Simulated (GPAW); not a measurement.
# Core-hole calculation of the O K edge in YBrO (P4/nmm)

Aim: the near-edge shape at the O K edge of YBrO (P4/nmm), and what the core hole does to it.

Main program and level: GPAW 26.7.0; X-ray absorption from dipole matrix elements to empty bands, plane-wave PAW LDA.

**1. The starting structure**

Symmetry: P4/nmm, No. 129, tetragonal system. Conventional cell: a = 3.841 Å, b = 3.841 Å, c = 8.643 Å, α = 90.00°, β = 90.00°, γ = 90.00°. Y has 4 O at 2.23 Å and 5 Br at 3.18 to 3.90 Å and 8 Y at 3.53 to 3.84 Å nearest. Br has 5 Y at 3.18 to 3.90 Å nearest. O has 4 Y at 2.23 Å nearest. Farther neighbours and most contacts between anions are not listed.

As a file:

```xyz
6
Lattice="3.8409 0.0000 0.0000 0.0000 3.8409 0.0000 0.0000 0.0000 8.6432" Properties=species:S:1:pos:R:3 pbc="T T T"
Y     1.9204    0.0000    7.5180
Y     0.0000    1.9204    1.1252
Br    1.9204    0.0000    2.7764
Br    0.0000    1.9204    5.8668
O     1.9204    1.9204    0.0000
O     0.0000    0.0000    0.0000
```

**2. The field without a hole**

The ground state comes first: it tells whether the system has a gap, which decides how the excited electron is treated.

scf.py reads:

```python
import numpy as np
from ase import Atoms
from ase.parallel import parprint, paropen
from gpaw import GPAW, PW, FermiDirac, Mixer, MixerDif, setup_paths
from gpaw.test import gen
setup_paths.insert(0, '.')
gen('O', name='nch1s', xcname='LDA', corehole=(1, 0, 0), write_xml=True)
from gpaw.mpi import world
world.barrier()

atoms = Atoms('Y2Br2O2',
    cell=[[3.84086706, 0, 0],
     [0, 3.84086706, 0],
     [0, 0, 8.64318404]],
    scaled_positions=[[0.5, 0, 0.86981375],
     [0, 0.5, 0.13018625],
     [0.5, 0, 0.32122277],
     [0, 0.5, 0.67877723],
     [0.5, 0.5, 0],
     [0, 0, 0]],
    pbc=True)
atoms.calc = calc = GPAW(legacy_gpaw=True, mode=PW(500, force_complex_dtype=True), xc='LDA', setups={4: 'nch1s'},
    kpts={'size': (7, 7, 3), 'gamma': True}, occupations=FermiDirac(0.05),
    charge=0, mixer=Mixer(0.1, 5, 50), maxiter=150,
    convergence={'density': 0.0001, 'eigenstates': 1e-6}, txt='scf.txt')
energy = atoms.get_potential_energy() + calc.get_reference_energy()
ef = calc.get_fermi_level()
out = dict(energy=energy, fermi=ef, forces=atoms.get_forces().tolist())
parprint(f'all-electron energy {energy:.4f} eV, Fermi level {ef:.4f} eV')
ev = np.array([[calc.get_eigenvalues(k, s) for k in range(len(calc.get_ibz_k_points()))] for s in range(calc.get_number_of_spins())])
out['homo'], out['lumo'], out['counts'] = ev[ev < ef].max(), ev[ev > ef].min(), sorted(set((ev < ef).sum((0, 2)).tolist()))
out['filled'] = (ev[:, 0] < ef).sum(1).tolist()
import json
with paropen('out.json', 'w') as f:
    json.dump(out, f)
```

Launch:

```console
$ OMP_NUM_THREADS=1 mpirun -n 4 gpaw python scf.py
```

Numbers of over 12 decimals in the logs are rounded to 6 here.

The program printed:

```text
Input parameters:
  convergence: {density: 0.0001,
                eigenstates: 1e-06}
  kpts: {gamma: True,
         size: (7, 7, 3)}
  maxiter: 150
  mixer: {backend: pulay,
          beta: 0.1,
          method: separate,
          nmaxold: 5,
          weight: 50}
  mode: {ecut: 500.0,
         force_complex_dtype: True,
         name: pw}
  occupations: {fixmagmom: False,
                name: fermi-dirac,
                width: 0.05}
  setups: {4: nch1s}

Initialize ...

[... PAW data sets ...]

Reference energy: -329656.677760  # eV

Spin-paired calculation

[... convergence settings ...]
Symmetries present (total): 8
  [... symmetry matrices ...]

147 k-points: 7 x 7 x 3 Monkhorst-Pack grid
20 k-points in the irreducible part of the Brillouin zone
       k-points in crystal coordinates                weights
   0:     0.00000000    0.00000000    0.00000000          1/147
   1:     0.00000000    0.00000000    0.33333333          2/147
   2:     0.14285714    0.00000000    0.00000000          4/147
   3:     0.14285714    0.00000000    0.33333333          8/147
   4:     0.14285714    0.14285714    0.00000000          4/147
   5:     0.14285714    0.14285714    0.33333333          8/147
   6:     0.28571429    0.00000000    0.00000000          4/147
   7:     0.28571429    0.00000000    0.33333333          8/147
   8:     0.28571429    0.14285714    0.00000000          8/147
   9:     0.28571429    0.14285714    0.33333333         16/147
          ...
  19:     0.42857143    0.42857143    0.33333333          8/147

Wave functions: Plane wave expansion
  Cutoff energy: 500.000 eV
  Number of coefficients (min, max): 3211, 3254
  Pulay-stress correction: 0.000000 eV/Ang^3 (de/decut=0.000000)
  Using FFTW library
  Wavefunction extrapolation:
    Improved wavefunction reuse through dual PAW basis

Occupation numbers: Fermi-Dirac:
  width: 0.0500  # eV

Eigensolver
   Davidson(niter=2)

Densities:
  Coarse grid: 20*20*45 grid
  Fine grid: 40*40*90 grid
  Total Charge: 0.000000

Density mixing:
  Method: separate
  Backend: pulay
  Linear mixing parameter: 0.1
  old densities: 5
  Width of damping distribution: 1.1
  Damping of long wavelength oscillations: 50

[... Hamiltonian set-up ...]
Number of atoms: 6
Number of atomic orbitals: 42
Number of bands in calculation: 33
Number of valence electrons: 48
Bands to converge: occupied

... initialized

Initializing position-dependent things.

Density initialized from atomic densities
Creating initial wave functions:
  33 bands from LCAO basis set

Positions:
   0 Y      1.920434    0.000000    7.517960    ( 0.0000,  0.0000,  0.0000)
   1 Y      0.000000    1.920434    1.125224    ( 0.0000,  0.0000,  0.0000)
   2 Br     1.920434    0.000000    2.776388    ( 0.0000,  0.0000,  0.0000)
   3 Br     0.000000    1.920434    5.866797    ( 0.0000,  0.0000,  0.0000)
   4 O      1.920434    1.920434    0.000000    ( 0.0000,  0.0000,  0.0000)
   5 O      0.000000    0.000000    0.000000    ( 0.0000,  0.0000,  0.0000)

Unit cell:
           periodic     x           y           z      points  spacing
  1. axis:    yes    3.840867    0.000000    0.000000    20     0.1920
  2. axis:    yes    0.000000    3.840867    0.000000    20     0.1920
  3. axis:    yes    0.000000    0.000000    8.643184    45     0.1921

  Lengths:   3.840867   3.840867   8.643184
  Angles:   90.000000  90.000000  90.000000

Effective grid spacing dv^(1/3) = 0.1921

iter:   1   -49.051823
iter:   2   -46.296140   -0.86  -1.06
iter:   3   -44.147483   -0.43  -1.16
iter:   4   -44.352693   -1.74  -1.40
iter:   5   -44.067200   -1.66  -1.50
iter:   6   -44.143090   -1.08  -1.82
iter:   7   -44.113763   -1.30  -1.97
iter:   8   -44.057262   -1.63  -2.02
iter:   9   -44.013812   -2.51  -2.20
iter:  10   -44.014241   -3.42  -3.15
iter:  11   -44.014095c  -4.84  -3.27
iter:  12   -44.014085c  -6.02c -3.41
iter:  13   -44.014082c  -5.74  -3.50
iter:  14   -44.014083c  -5.94  -3.92
iter:  15   -44.014080c  -5.89  -3.98
iter:  16   -44.014078c  -6.88c -4.29c

Converged after 16 iterations.

Dipole moment: (-0.000000, -0.000000, -0.000000) |e|*Ang

Energy contributions relative to reference atoms: (reference = -329656.677760)

Kinetic:        +24.527835
Potential:      -27.900246
External:        +0.000000
XC:             -40.104837
Entropy (-ST):   -0.000000
Local:           -0.536830
SIC:             +0.000000
--------------------------
Free energy:    -44.014078
Extrapolated:   -44.014078

Showing only first 2 kpts
 Kpt  Band  Eigenvalues  Occupancy
  0    22      3.09216    2.00000
  0    23      3.17863    2.00000
  0    24      7.45441    0.00000
  0    25      7.45605    0.00000

  1    22      2.99504    2.00000
  1    23      2.99504    2.00000
  1    24      7.51319    0.00000
  1    25      7.74118    0.00000

Fermi level: 5.28141

Gap: 4.276 eV
Transition (v -> c):
  (s=0, k=0, n=23, [0.00, 0.00, 0.00]) -> (s=0, k=0, n=24, [0.00, 0.00, 0.00])
No difference between direct/indirect transitions

Forces in eV/Ang:
  0 Y     0.00000    0.00000    0.53961
  1 Y     0.00000    0.00000   -0.53961
  2 Br    0.00000    0.00000   -0.20140
  3 Br    0.00000    0.00000    0.20140
  4 O     0.00000    0.00000    0.00000
  5 O     0.00000    0.00000    0.00000
Scalar-relativistic atomic LDA calculation for O (Oxygen, Z=8)
Core hole in 1s state (1s occupation: 2.0)
300 radial gridpoints.
|------------------------------------------------|
|------------------------------------------------|
[... the atom generator's iteration count ...]

Energy contributions:
-------------------------
Kinetic:      +74.266897
XC:            -7.772280
Potential:   -141.018865
-------------------------
Total:        -74.524248

state      eigenvalue         ekin         rmax
-----------------------------------------------
1s^2.0 :   -18.772897    28.821965        0.130
2s^2.0 :    -0.872866     3.204810        0.874
2p^4.0 :    -0.337925     2.553337        0.813
-----------------------------------------------
(units: Bohr and Hartree)

Generating PAW setup
Kinetic energy of the core from tauc = 57.689706
Cutoffs:
rc(s)=1.300
rc(p)=1.130
rc(d)=1.170
rc(vbar)=1.300
rc(comp)=1.260
rc(nct)=1.300

Kinetic energy of the core states: 57.643930
Charge: 0.0
Core electrons: 2.0
Valence electrons: 6.0
Pseudo-core charge: 0.000776
Shape function alpha=6.299
Pseudo-electron charge 5.666261
state    eigenvalue         norm
--------------------------------
2s(2) :    -0.872866     1.079797
*s    :     0.127134
2p(4) :    -0.337925     0.876472
*p    :     0.662075
*d    :     0.000000
--------------------------------

Diagonalizing with gridspacing h=0.050

state   all-electron     PAW
-------------------------------
2s:      -0.872866    -0.873954
2p:      -0.337925    -0.341740
*d:                    0.050276
*f:                    0.077289
-------------------------------
all-electron energy -329700.6918 eV, Fermi level 5.2814 eV
```

The job ended after 10 s (4 MPI ranks of Arm Neoverse V2, shared host; peak memory 0.22 GiB).

The mesh shows a gap of 4.28 eV, so the hole is first treated in a charged cell, without the excited electron.

**3. Spectrum without a core hole, O atom 5**

Without a hole the spectrum is the empty density of states of the right symmetry on the absorber, weighted by matrix elements. It needs only the small cell and serves as the baseline. The data set with a hole of occupation 0 only carries the core orbital.

The absorber has 4 Y at 2.23 Å (distorted tetrahedral, site symmetry -4m2).

xas.py reads:

```python
import numpy as np
from ase import Atoms
from ase.parallel import parprint, paropen
from gpaw import GPAW, PW, FermiDirac, Mixer, MixerDif, setup_paths
from gpaw.test import gen
setup_paths.insert(0, '.')
gen('O', name='nch1s', xcname='LDA', corehole=(1, 0, 0), write_xml=True)
from gpaw.mpi import world
world.barrier()

atoms = Atoms('Y2Br2O2',
    cell=[[3.84086706, 0, 0],
     [0, 3.84086706, 0],
     [0, 0, 8.64318404]],
    scaled_positions=[[0.5, 0, 0.86981375],
     [0, 0.5, 0.13018625],
     [0.5, 0, 0.32122277],
     [0, 0.5, 0.67877723],
     [0.5, 0.5, 0],
     [0, 0, 0]],
    pbc=True)
atoms.calc = calc = GPAW(legacy_gpaw=True, mode=PW(500, force_complex_dtype=True), xc='LDA', setups={4: 'nch1s'},
    kpts={'size': (7, 7, 3), 'gamma': True}, occupations=FermiDirac(0.02),
    charge=0, mixer=Mixer(0.1, 5, 50), maxiter=150,
    convergence={'density': 0.0001, 'eigenstates': 1e-6}, txt='scf.txt')
energy = atoms.get_potential_energy() + calc.get_reference_energy()
ef = calc.get_fermi_level()
out = dict(energy=energy, fermi=ef, forces=atoms.get_forces().tolist())
parprint(f'all-electron energy {energy:.4f} eV, Fermi level {ef:.4f} eV')
ev = np.array([[calc.get_eigenvalues(k, s) for k in range(len(calc.get_ibz_k_points()))] for s in range(calc.get_number_of_spins())])
out['homo'], out['lumo'], out['counts'] = ev[ev < ef].max(), ev[ev > ef].min(), sorted(set((ev < ef).sum((0, 2)).tolist()))
out['filled'] = (ev[:, 0] < ef).sum(1).tolist()

from ase.units import Ha
from gpaw.xas import dipole_matrix_elements
nb = int(calc.get_number_of_electrons() / 2) + 89
top, nb = nb, nb + 8 + nb // 12
nscf = calc.fixed_density(kpts={'size': (4, 4, 2), 'gamma': True}, nbands=nb,
    convergence={'bands': top, 'eigenstates': 1e-5}, maxiter=60, txt='nscf.txt')
cell = atoms.cell.array
ops = [cell.T @ U.T @ np.linalg.inv(cell.T) for U in nscf.wfs.kd.symmetry.op_scc]
filled = [24]  # bands filled in the ground state, by spin
E = np.arange(-25, 34, 0.1)
fwhm = np.interp(E, [4, 25], [0.9, 3.5])
Y, X, zero, highest = 0, 0, 1e9, 1e9
for spin in range(nscf.get_number_of_spins()):
    wfs = nscf.wfs
    A = dipole_matrix_elements(wfs.setups[4])
    eps = np.zeros((wfs.kd.nibzkpts, nb))
    d = np.zeros((3, A.shape[1], wfs.kd.nibzkpts, nb), complex)
    for kpt in wfs.kpt_u:
        if kpt.s == spin and 4 in kpt.P_ani:
            eps[kpt.k] = kpt.eps_n * Ha
            d[:, :, kpt.k] = (kpt.weight * wfs.nspins / 2) ** 0.5 * np.inner(A, kpt.P_ani[4])
    world.sum(eps)
    world.sum(d)
    T = np.einsum('amkn,bmkn->abkn', d, d.conj()).real
    T = sum(np.einsum('ai,ijkn,bj->abkn', R, T, R) for R in ops) / len(ops)
    empty = np.ones_like(eps, bool) & (np.arange(nb) >= filled[spin])
    zero, highest = min(zero, eps[empty].min()), min(highest, eps[:, top - 1].min())
    lines = [(eps, T, empty)] if spin == 0 else lines + [(eps, T, empty)]
for eps, T, empty in lines:
    f = np.einsum('aakn->akn', T).reshape(3, -1)
    x = eps.ravel() - zero
    w = np.interp(x, E, fwhm) / 2.35482
    g = np.exp(-0.5 * ((E[:, None] - x) / w) ** 2) / (w * (2 * np.pi) ** 0.5)
    Y = Y + (f * empty.ravel()) @ g.T
    X = X + (f * ~empty.ravel()) @ g.T
out.update(E=E.round(2).tolist(), xas=Y.tolist(), xes=X.tolist(), zero=zero, valid=highest - zero, nk=len(eps), nb=nb)
for i in range(0, len(E), 10):
    parprint(f'{E[i]:7.2f}', *(f'{v:10.3e}' for v in Y[:, i]))
import json
with paropen('out.json', 'w') as f:
    json.dump(out, f)
```

Launch:

```console
$ OMP_NUM_THREADS=1 mpirun -n 4 gpaw python xas.py
```

The program printed:

```text
Input parameters:
  convergence: {density: 0.0001,
                eigenstates: 1e-06}
  kpts: {gamma: True,
         size: (7, 7, 3)}
  maxiter: 150
  mixer: {backend: pulay,
          beta: 0.1,
          method: separate,
          nmaxold: 5,
          weight: 50}
  mode: {ecut: 500.0,
         force_complex_dtype: True,
         name: pw}
  occupations: {fixmagmom: False,
                name: fermi-dirac,
[...]
*p    :     0.662075
*d    :     0.000000
--------------------------------

Diagonalizing with gridspacing h=0.050

state   all-electron     PAW
-------------------------------
2s:      -0.872866    -0.873954
2p:      -0.337925    -0.341740
*d:                    0.050276
*f:                    0.077289
-------------------------------
all-electron energy -329700.6918 eV, Fermi level 5.2814 eV
[...]
32.00  8.556e-05  8.556e-05  7.015e-05
  33.00  8.863e-05  8.863e-05  7.310e-05
[key lines of the parts left out:]
Converged after 16 iterations.
Dipole moment: (-0.000000, -0.000000, -0.000000) |e|*Ang
Free energy:    -44.014078
Fermi level: 5.28141
```

It took 28 s on 4 MPI ranks; peak memory 0.29 GiB.

The O K spectrum, O atom 5, no core hole (energy from the lowest empty level; intensity scaled to a mean of 1 over the first 20 eV; polarised curves are means over the symmetry-equivalent atoms):

```
E (eV)  isotropic  ε ⊥ c  ε ∥ c
  -2.0       0.00   0.00   0.00
  -1.5       0.00   0.00   0.00
  -1.0       0.00   0.00   0.00
  -0.5       0.03   0.02   0.03
   0.0       0.23   0.21   0.26
   0.5       0.68   0.54   0.95
   1.0       0.92   0.67   1.42
   1.5       0.99   1.05   0.88
   2.0       1.28   1.52   0.81
   2.5       1.92   1.94   1.88
   3.0       2.42   2.49   2.29
   3.5       2.42   2.17   2.92
   4.0       2.07   1.40   3.42
   4.5       1.37   0.98   2.14
   5.0       0.92   0.84   1.08
   5.5       0.81   0.80   0.82
   6.0       0.63   0.62   0.64
   6.5       0.69   0.70   0.68
   7.0       0.79   0.84   0.71
   7.5       0.76   0.82   0.63
   8.0       0.82   0.91   0.64
   8.5       1.03   1.16   0.76
   9.0       1.16   1.32   0.85
   9.5       1.18   1.33   0.88
  10.0       1.14   1.26   0.91
  10.5       1.07   1.15   0.92
  11.0       0.98   1.03   0.87
  11.5       0.87   0.93   0.75
  12.0       0.80   0.88   0.63
  12.5       0.77   0.87   0.57
  13.0       0.77   0.88   0.56
  13.5       0.79   0.89   0.60
  14.0       0.83   0.91   0.67
  14.5       0.87   0.94   0.75
  15.0       0.91   0.96   0.81
  15.5       0.93   0.97   0.85
  16.0       0.92   0.95   0.84
  16.5       0.89   0.92   0.83
  17.0       0.83   0.84   0.80
  17.5       0.75   0.75   0.77
  18.0       0.67   0.65   0.72
  18.5       0.61   0.58   0.67
  19.0       0.58   0.55   0.63
  19.5       0.58   0.55   0.62
  20.0       0.59   0.57   0.64
  20.5       0.61   0.58   0.67
  21.0       0.62   0.58   0.70
  21.5       0.62   0.57   0.72
  22.0       0.61   0.55   0.73
  22.5       0.59   0.53   0.72
  23.0       0.58   0.51   0.72
  23.5       0.58   0.51   0.72
  24.0       0.59   0.53   0.73
  24.5       0.61   0.54   0.75
  25.0       0.63   0.55   0.77
  25.5       0.63   0.56   0.79
  26.0       0.63   0.55   0.79
  26.5       0.62   0.54   0.78
  27.0       0.61   0.54   0.76
  27.5       0.61   0.54   0.74
  28.0       0.62   0.56   0.74
  28.5       0.64   0.59   0.74
  29.0       0.67   0.63   0.75
  29.5       0.71   0.68   0.75
  30.0       0.74   0.74   0.75
  30.5       0.78   0.80   0.75
  31.0       0.82   0.85   0.75
  31.5       0.85   0.90   0.75
  32.0       0.87   0.93   0.76
```

Main maxima below 24 eV (height): 3.2 eV (2.46), 9.3 eV (1.19) and 15.5 eV (0.93). A K edge sees empty p states; the first features are O p mixed into the empty d states of the Y neighbours, and the broad ones above probably into the cations' higher empty bands.

The same matrix elements for filled bands give the O K emission of O atom 5 (ground-state approximation; energy from the lowest empty level, largest value 1):

```
E (eV)  emission
-24.00      0.00
-23.25      0.00
-22.50      0.00
-21.75      0.00
-21.00      0.00
-20.25      0.00
-19.50      0.00
-18.75      0.00
-18.00      0.00
-17.25      0.00
-16.50      0.00
-15.75      0.00
-15.00      0.00
-14.25      0.00
-13.50      0.00
-12.75      0.00
-12.00      0.00
-11.25      0.00
-10.50      0.00
 -9.75      0.00
 -9.00      0.00
 -8.25      0.17
 -7.50      0.77
 -6.75      0.87
 -6.00      0.64
 -5.25      0.92
 -4.50      0.44
 -3.75      0.03
 -3.00      0.00
 -2.25      0.00
 -1.50      0.00
 -0.75      0.00
  0.00      0.00
  0.75      0.00
  1.50      0.00
  2.25      0.00
  3.00      0.00
```

Emission maxima: -7.0 eV (1.00) and -5.4 eV (0.95).

**4. Supercell without a hole, the energy reference**

The photon energy needs a difference of total energies, so the cell and mesh of the coming hole run are first run without a hole.

scf.py: that of step 2 with these lines changed.

```diff
@@ -10,15 +10,33 @@
 
-atoms = Atoms('Y2Br2O2',
-    cell=[[3.84086706, 0, 0],
-     [0, 3.84086706, 0],
-     [0, 0, 8.64318404]],
-    scaled_positions=[[0.5, 0, 0.86981375],
-     [0, 0.5, 0.13018625],
-     [0.5, 0, 0.32122277],
-     [0, 0.5, 0.67877723],
-     [0.5, 0.5, 0],
-     [0, 0, 0]],
+atoms = Atoms('Y8Br8O8',
+    cell=[[0, 7.68173412, 0],
+     [-7.68173412, 0, 0],
+     [3.84086706, 3.84086706, 8.64318404]],
+    scaled_positions=[[0.56509312, 0.18490687, 0.86981375],
+     [0.56509312, 0.68490688, 0.86981375],
+     [0.06509313, 0.18490687, 0.86981375],
+     [0.06509313, 0.68490688, 0.86981375],
+     [0.18490687, 0.06509313, 0.13018625],
+     [0.18490687, 0.56509312, 0.13018625],
+     [0.68490688, 0.06509313, 0.13018625],
+     [0.68490688, 0.56509312, 0.13018625],
+     [0.83938862, 0.91061138, 0.32122277],
+     [0.83938862, 0.41061138, 0.32122277],
+     [0.33938862, 0.91061138, 0.32122277],
+     [0.33938862, 0.41061138, 0.32122277],
+     [0.91061138, 0.33938862, 0.67877723],
+     [0.91061138, 0.83938861, 0.67877723],
+     [0.41061138, 0.33938862, 0.67877723],
+     [0.41061138, 0.83938861, 0.67877723],
+     [0.25, 0.75, 0],
+     [0.25, 0.25, 0],
+     [0.75, 0.75, 0],
+     [0.75, 0.25, 0],
+     [0, 0, 0],
+     [0, 0.5, 0],
+     [0.5, 0, 0],
+     [0.5, 0.5, 0]],
     pbc=True)
-atoms.calc = calc = GPAW(legacy_gpaw=True, mode=PW(500, force_complex_dtype=True), xc='LDA', setups={4: 'nch1s'},
-    kpts={'size': (7, 7, 3), 'gamma': True}, occupations=FermiDirac(0.05),
+atoms.calc = calc = GPAW(legacy_gpaw=True, mode=PW(500, force_complex_dtype=True), xc='LDA', setups={16: 'nch1s'},
+    kpts={'size': (2, 2, 2), 'gamma': True}, occupations=FermiDirac(0.02),
     charge=0, mixer=Mixer(0.1, 5, 50), maxiter=150,
```

Launch:

```console
$ OMP_NUM_THREADS=1 mpirun -n 4 gpaw python scf.py
```

The program printed:

```text
Input parameters:
  convergence: {density: 0.0001,
                eigenstates: 1e-06}
  kpts: {gamma: True,
         size: (2, 2, 2)}
  maxiter: 150
  mixer: {backend: pulay,
          beta: 0.1,
          method: separate,
          nmaxold: 5,
          weight: 50}
  mode: {ecut: 500.0,
         force_complex_dtype: True,
         name: pw}
  occupations: {fixmagmom: False,
                name: fermi-dirac,
[...]
warnings.warn('Using symmetrized grid: ({},{},{}).\n'.format(*N_c))
<dir> UserWarning: Initial realspace grid (40,40,54) inconsistent with symmetries.
  warnings.warn(
<dir> UserWarning: Using symmetrized grid: (54,54,54).

  warnings.warn('Using symmetrized grid: ({},{},{}).\n'.format(*N_c))
<dir> UserWarning: Using symmetrized grid: (54,54,54).

  warnings.warn('Using symmetrized grid: ({},{},{}).\n'.format(*N_c))
all-electron energy -1318802.7090 eV, Fermi level 5.3057 eV
[key lines of the parts left out:]
Converged after 18 iterations.
Dipole moment: (7.905670, -7.905668, -0.000000) |e|*Ang
Free energy:   -175.997965
Fermi level: 5.30573
```

Run time: 2.3 min. Hardware: 4 MPI ranks; peak memory 0.46 GiB.

Reference energy: -1318802.709 eV with the cores included.

[end of part 1 of 3]

[Banner, clock and machine lines of the logs are left out without a mark of their own.]

[Logs are printed without paths, hosts, clocks, repeated set-up lines and the standing remarks that a program may print on its own settings, such as how far it seeks lower states.]

[Hosts, paths, dates, database ids (printed as entryN), source tags and the programs' standing remarks are cut or masked in the printed files.]

[Lists of maxima count a maximum above −3 eV only where it reaches 4 % of the highest in the window and stands out from its surroundings by 2 % of it (1.5 % where it reaches 55 %); shoulders and weaker maxima are passed over, and of the rest the first, up to two pre-edge ones and the few strongest are named.]
